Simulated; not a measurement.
**BaF2 (Frankdicksonite, Fm-3m): the cell at rest**

Task: relax BaF2 (Frankdicksonite, Fm-3m) tightly.

Method: DFT LDA, scalar-relativistic, plane waves, PAW.

## 1. The structure

Symmetry: Fm-3m, No. 225, cubic system. The conventional cell has a = 6.200 Å, b = 6.200 Å, c = 6.200 Å, α = 90.00°, β = 90.00°, γ = 90.00°. Nearest to Ba lie 8 F at 2.68 Å. F has 4 Ba at 2.68 Å nearest. Farther neighbours and most contacts between anions are not listed.

## 2. A coarse first look

A quick single point on a coarse mesh tells whether the cell has a gap and how far it is from rest, which sets the k mesh and smearing that follow.

input.yaml reads:

```yaml
crystal:
  lattice:
    - [0.0, 3.10005, 3.10005]
    - [3.10005, 0.0, 3.10005]
    - [3.10005, 3.10005, 0.0]
  atoms:
    - { symbol: Ba, position: [0.0, 0.0, 0.0] }
    - { symbol: F, position: [0.25, 0.25, 0.25] }
    - { symbol: F, position: [0.75, 0.75, 0.75] }
kpoints:
  mp_grid: { grid: [6, 6, 6] }
hamiltonian:
  xc: lda
scf:
  occupations: { method: gaussian, width: 0.1 }
output:
  forces: true
  stress: true
  eigenvalues: true
```

Started as:

```sh
$ dft run input.yaml --threads 4 --pin off --max-ram 7168MiB --backend cpu --events-out ev --progress --plain --runs-dir out
```

Numbers of over 12 decimals in the logs are rounded to 6 here.

What it wrote:

```text
Engine: dft, aarch64-unknown-linux-gnu
Pseudopotentials: kind: paw
Pseudopotential: Ba, paw, valence charge 10, recommended cutoff 420 eV (normal), Ba.paw
Pseudopotential: F, paw, valence charge 7, recommended cutoff 420 eV (normal), F.paw
Functional definition: SPW92
  exchange = slater_x
  correlation = pw_c
Crystal: 3 atoms, lattice volume = 59.585 Å³
Basis set: ecut = 420 eV, 1211 PW (Γ)
[...]
P = ⅓ Tr σ = -4.5695 GPa (-45.695 kbar)
--- Band table (eV; the first three rows and the last of 16) ---
  k-point 0: bands = [... 8 lower, 1.1763, 2.6001, 2.6001, 2.6001, 9.1580, 11.8866, 11.8866, 14.1079]
  k-point 1: bands = [... 8 lower, 1.4622, 2.4163, 2.5673, 2.5673, 9.7622, 11.8525, 11.8525, 13.7607]
  k-point 2: bands = [... 8 lower, 2.0243, 2.1432, 2.5261, 2.5261, 10.8767, 11.8396, 11.8396, 12.9030]
  k-point 15: bands = [... 8 lower, 2.3413, 2.3594, 2.3743, 2.4979, 9.9626, 12.0711, 12.6956, 13.2082]
[key lines of the parts left out:]
SCF converged after 6 iterations
Free energy (F): -7373.282890 eV
Fermi energy:    5.921546 eV
```

Wall time 0.71 s (4 threads of Arm Neoverse N1, shared host); peak memory 0.3 GiB.

This step gave:

| Property | Result |
| --- | --- |
| pressure | -4.570 GPa |
| gap on the k-mesh | 6.477 eV |
| volume per atom | 19.86 Å³ |
| direct gap on mesh | 6.558 eV |

The coarse mesh shows a gap of 6.48 eV and a pressure of -4.6 GPa.

## 3. Relaxation

Harmonic phonons are second derivatives at a point where the forces vanish, and they are wanted at zero stress, so atoms and cell are relaxed first.

input.yaml, as its differences from that of step 2:

```diff
@@ -14,3 +14,3 @@
 scf:
-  occupations: { method: gaussian, width: 0.1 }
+  occupations: { method: gaussian, width: 0.02 }
 output:
@@ -19 +19,6 @@
   eigenvalues: true
+relax:
+  adjacent_minimum: "off"
+  f_tol: 0.005
+  max_steps: 80
+  cell: { stress_tol: 0.05 }
```

What it wrote:

```text
[...]
Crystal: 3 atoms, lattice volume = 59.585 Å³
Basis set: ecut = 420 eV, 1211 PW (Γ)
Bands: 16, of which v1, the nominal top of the filled ones, is band 12 counted from 1 (11 counted from 0)
Symmetry: 48 space group operations
[...]
k-points: 16 of 216
[...]
SCF iter   1: F=—  HF=-7373.315084 eV  |F-HF|=—  |Δ(HF+E_count)|=         —  Δρ=1.61e-2  dr2=1.15e-1  ethr=1.77e-3  ⟨swp⟩=7.9  Hψ=1821  notcnv=0
[...]
SCF iter   6: F=-7373.282890 eV  HF=-7373.282890 eV  |F-HF|=6.57e-9  |Δ(HF+E_count)|=   1.91e-8  Δρ=5.82e-6  dr2=8.71e-9  ethr=2.44e-10  ⟨swp⟩=4.0  Hψ=1314  notcnv=0
SCF 1 converged in 6 iterations: F = -7373.282890 eV  dr2 = 8.71e-9
[...]
relax step   1: F+E_penalty+E_count = -7373.28289020 eV  Δ(F+E_penalty+E_count) = +0.000e0 eV  max|allowed force component| = 1.002e-17 eV/Å  Δτ_max = 0.0000 Å  P = -4.569 GPa  Ω = 59.585 Å³  (6 SCF iters, dr2 threshold 1.00e-7 eV, accepted)
Crystal: 3 atoms, lattice volume = 51.289 Å³
Basis set: ecut = 420 eV, 965 PW (Γ)
[...]
iter 1 solved again at ethr=3.01e-4 eV; its pass at ethr=3.10e-3 eV (dr2=7.23e-2 eV) is discarded
[...]
SCF iter   6: F=-7373.291486 eV  HF=-7373.291486 eV  |F-HF|=1.34e-10  |Δ(HF+E_count)|=   1.47e-6  Δρ=3.52e-6  dr2=5.94e-9  ethr=1.25e-9  ⟨swp⟩=6.5  Hψ=1446  notcnv=0
SCF 2 converged in 6 iterations: F = -7373.291486 eV  dr2 = 5.94e-9
[...]
relax step   2: F+E_penalty+E_count = -7373.29148604 eV  Δ(F+E_penalty+E_count) = -8.596e-3 eV  max|allowed force component| = 4.163e-17 eV/Å  Δτ_max = 0.0000 Å  P = +6.915 GPa  Ω = 51.289 Å³  energy of the carried Pulay correction = +3.161e-2 eV  (6 SCF iters, dr2 threshold 3.00e-7 eV, rejected (line search))
Crystal: 3 atoms, lattice volume = 55.982 Å³
Basis set: ecut = 420 eV, 1067 PW (Γ)
[...]
SCF iter   7: F=-7373.356815 eV  HF=-7373.356815 eV  |F-HF|=7.28e-12  |Δ(HF+E_count)|=   3.00e-9  Δρ=1.47e-7  dr2=5.99e-12  ethr=1.00e-12  ⟨swp⟩=5.7  Hψ=1609  notcnv=0
SCF 3 converged in 7 iterations: F = -7373.356815 eV  dr2 = 5.99e-12
relax step   3: F+E_penalty+E_count = -7373.35681516 eV  Δ(F+E_penalty+E_count) = -7.392e-2 eV  max|allowed force component| = 3.161e-17 eV/Å  Δτ_max = 0.0000 Å  P = -0.630 GPa  Ω = 55.982 Å³  energy of the carried Pulay correction = +1.317e-2 eV  (7 SCF iters, accepted)
[...]
relax step   4: F+E_penalty+E_count = -7373.35978642 eV  Δ(F+E_penalty+E_count) = -2.971e-3 eV  max|allowed force component| = 3.547e-17 eV/Å  Δτ_max = 0.0000 Å  P = +0.071 GPa  Ω = 55.446 Å³  energy of the carried Pulay correction = +1.520e-2 eV  (5 SCF iters, dr2 threshold 3.00e-7 eV, accepted)
[...]
relax step   5: F+E_penalty+E_count = -7373.35960203 eV  Δ(F+E_penalty+E_count) = +1.844e-4 eV  max|allowed force component| = 3.007e-17 eV/Å  Δτ_max = 0.0000 Å  P = +0.002 GPa  Ω = 55.498 Å³  energy of the carried Pulay correction = +1.500e-2 eV  (4 SCF iters, dr2 threshold 1.27e-8 eV, accepted)
[...]
relax step   6: F+E_penalty+E_count = -7373.34960980 eV  Δ(F+E_penalty+E_count) = +9.992e-3 eV  max|allowed force component| = 2.583e-17 eV/Å  Δτ_max = 0.0000 Å  P = -0.370 GPa  Ω = 55.498 Å³  stress off target by 3.70e-1 GPa  SCF on the basis re-selected at this cell (its energy is not comparable with the rows above)  (6 SCF iters)
[...]
relax step   7: F+E_penalty+E_count = -7373.35095923 eV  Δ(F+E_penalty+E_count) = -1.349e-3 eV  max|allowed force component| = 6.168e-17 eV/Å  Δτ_max = 0.0000 Å  P = +0.006 GPa  Ω = 55.222 Å³  energy of the carried Pulay correction = +1.033e-3 eV  (4 SCF iters, dr2 threshold 3.00e-7 eV, accepted)
[...]
SCF iter   5: F=-7373.349999 eV  HF=-7373.349999 eV  |F-HF|=2.18e-11  |Δ(HF+E_count)|=  1.27e-11  Δρ=2.58e-7  dr2=2.58e-11  ethr=1.00e-12  ⟨swp⟩=6.2  Hψ=1306  notcnv=0
SCF 8 converged in 5 iterations: F = -7373.349999 eV  dr2 = 2.58e-11
relax step   8: F+E_penalty+E_count = -7373.34999932 eV  Δ(F+E_penalty+E_count) = +9.599e-4 eV  max|allowed force component| = 4.780e-17 eV/Å  Δτ_max = 0.0000 Å  P = -0.016 GPa  Ω = 55.222 Å³  stress off target by 1.56e-2 GPa  SCF on the basis re-selected at this cell (its energy is not comparable with the rows above)  (5 SCF iters)
[...]
SCF converged after 5 iterations
Free energy (F): -7373.349999 eV
[...]
Internal energy: -7373.349999 eV  (E = F + TS)
E sigma→0 (E₀):  -7373.349999 eV
Fermi energy:    6.819908 eV
[...]
--- Stress (GPa, compression-positive) ---
       -0.015619      -0.000000      -0.000000
       -0.000000      -0.015619      -0.000000
       -0.000000      -0.000000      -0.015619
  P = ⅓ Tr σ = -0.0156 GPa (-0.156 kbar)
--- Band table (eV; the first three rows and the last of 16) ---
  k-point 0: bands = [... 8 lower, 1.6635, 3.2921, 3.2921, 3.2921, 10.2224, 12.9025, 12.9025, 15.4725]
  k-point 1: bands = [... 8 lower, 2.0123, 3.0929, 3.2653, 3.2653, 10.8595, 12.8714, 12.8714, 15.0894]
  k-point 2: bands = [... 8 lower, 2.6676, 2.8262, 3.2501, 3.2501, 11.9769, 12.8722, 12.8722, 14.0873]
  k-point 15: bands = [... 8 lower, 3.0059, 3.0147, 3.1221, 3.1394, 10.8208, 13.2434, 13.8099, 14.4741]
--- Relaxed structure (6 steps of the walk, 5 accepted, 2 SCFs on fresh bases) ---
  F+E_penalty+E_count = -7373.34999932 eV   max|allowed force component| = 4.780e-17 eV/Å   (the final SCF, on the basis selected at the relaxed cell)
  cell:  # Å, volume = 55.2218 Å³
    - [0, 3.022457, 3.022457]
    - [3.022457, 0, 3.022457]
    - [3.022457, 3.022457, 0]
  atoms:
    - { symbol: Ba, position: [0, 0, 0] }
    - { symbol: F, position: [0.25, 0.25, 0.25] }
    - { symbol: F, position: [0.75, 0.75, 0.75] }
```

The job ended after 4.9 s (4 threads; peak memory 0.32 GiB; 15 s of CPU time).

Step by step:

```
step  energy less that of the first step (eV)  largest force component (eV/Å)  pressure (GPa)  volume (Å³)
   1                                   0.0000                          0.0000           -4.57        59.58
   2                                  -0.0086                          0.0000            6.91        51.29
   3                                  -0.0739                          0.0000           -0.63        55.98
   4                                  -0.0769                          0.0000            0.07        55.45
   5                                  -0.0767                          0.0000            0.00        55.50
  6*                                  -0.0667                          0.0000           -0.37        55.50
   7                                  -0.0681                          0.0000            0.01        55.22
  8*                                  -0.0671                          0.0000           -0.02        55.22
```

Relaxation steps marked * repeat the geometry before them on a plane-wave basis chosen anew for their cell, so energy and pressure can jump there. Relaxation step 2 was tried and not accepted.

The run keeps the 48 symmetry operations that it works with, so distortions that break them were not tested.

```
conventional cell, symmetrised  before  after  change
                         a (Å)   6.200  6.045  -2.5 %
                         b (Å)   6.200  6.045  -2.5 %
                         c (Å)   6.200  6.045  -2.5 %
              volume (Å³/atom)   19.86  18.41  -7.3 %
```

Final coordinates:

```cif
data_structure
_symmetry_space_group_name_H-M 'P 1'
_symmetry_Int_Tables_number 1
_cell_length_a 4.2744
_cell_length_b 4.2744
_cell_length_c 4.2744
_cell_angle_alpha 60.000
_cell_angle_beta 60.000
_cell_angle_gamma 60.000
_cell_volume 55.22
loop_
_atom_site_label
_atom_site_type_symbol
_atom_site_fract_x
_atom_site_fract_y
_atom_site_fract_z
_atom_site_occupancy
Ba1 Ba 0.00000 0.00000 0.00000 1
F2 F 0.25000 0.25000 0.25000 1
F3 F 0.75000 0.75000 0.75000 1
```

This step gave:

```yaml
pressure: -0.01562 GPa
gap_on_the_k_mesh: 6.805 eV
volume_per_atom: 18.41 Å³
direct_gap_on_mesh: 6.930 eV
```

In this step the volume went from 19.86 to 18.41 Å³/atom.

## 4. Tight relaxation

Phonons need a cell at rest on their own settings, so the relaxation is repeated with tight tolerances on forces and stress on the k mesh and occupations of the first response run.

input.yaml reads:

```yaml
crystal:
  lattice:
    - [0.0, 3.0224570558, 3.0224570558]
    - [3.0224570558, 0.0, 3.0224570558]
    - [3.0224570558, 3.0224570558, 0.0]
  atoms:
    - { symbol: Ba, position: [0.0, 0.0, 0.0] }
    - { symbol: F, position: [0.25, 0.25, 0.25] }
    - { symbol: F, position: [0.75, 0.75, 0.75] }
kpoints:
  mp_grid: { grid: [8, 8, 8] }
hamiltonian:
  xc: lda
scf:
  occupations: { method: fixed }
output:
  forces: true
  stress: true
  eigenvalues: true
relax:
  adjacent_minimum: "off"
  f_tol: 0.001
  max_steps: 60
  cell: { stress_tol: 0.01 }
```

What it wrote:

```text
[...]
Crystal: 3 atoms, lattice volume = 55.222 Å³
Basis set: ecut = 420 eV, 1067 PW (Γ)
Bands: 16, of which v1, the nominal top of the filled ones, is band 12 counted from 1 (11 counted from 0)
Symmetry: 48 space group operations
[...]
k-points: 29 of 512
[...]
k-point 28: bands = [... 8 lower, 3.0272, 3.0685, 3.0685, 3.1212, 10.8966, 13.5750, 13.7670, 13.7670]
--- Relaxed structure (3 steps of the walk, 2 accepted, 1 SCFs on fresh bases) ---
[...]
cell:  # Å, volume = 55.2096 Å³
    - [0, 3.022234, 3.022234]
    - [3.022234, 0, 3.022234]
    - [3.022234, 3.022234, 0]
  atoms:
    - { symbol: Ba, position: [0, 0, 0] }
    - { symbol: F, position: [0.250000, 0.250000, 0.250000] }
    - { symbol: F, position: [0.750000, 0.750000, 0.750000] }
[key lines of the parts left out:]
SCF converged after 8 iterations
Free energy (F): -7373.349705 eV
Fermi energy:    3.460108 eV
P = ⅓ Tr σ = -0.0015 GPa (-0.015 kbar)
```

It took 3.5 s on 4 threads; peak memory 0.33 GiB.

Little changed from the start: no atom moved by 0.005 Å and no cell edge by 0.1 %.

This step gave:

```
pressure           : -0.001549 GPa
gap on the k-mesh  : 6.766 eV
volume per atom    : 18.40 Å³
direct gap on mesh : 6.932 eV
```

The forces vanish by symmetry and the pressure is -0.002 GPa, within the tolerances set. The cell now holds 18.40 Å³/atom.

## 5. What came out

| Property | Result |
| --- | --- |
| space group after relaxation (within 0.01 Å) | Fm-3m |
| lattice constant a | 6.044 Å |
| lattice constant b | 6.044 Å |
| lattice constant c | 6.044 Å |
| volume per atom | 18.4 Å³ |
| gap on the k-mesh | 6.77 eV |

The forces vanish by symmetry and the pressure is -0.002 GPa, within the tolerances set. The cell now holds 18.40 Å³/atom. The relaxation keeps the symmetry of its start, so it says nothing on stability against lower symmetry. Spin-orbit coupling is left out, which can matter for the heavy elements here.

[Logs are printed without paths, hosts, clocks, repeated set-up lines and the standing remarks that a program may print on its own settings, such as how far it seeks lower states.]

[Hosts, paths, dates, database ids (printed as entryN), source tags and the programs' standing remarks are cut or masked in the printed files.]
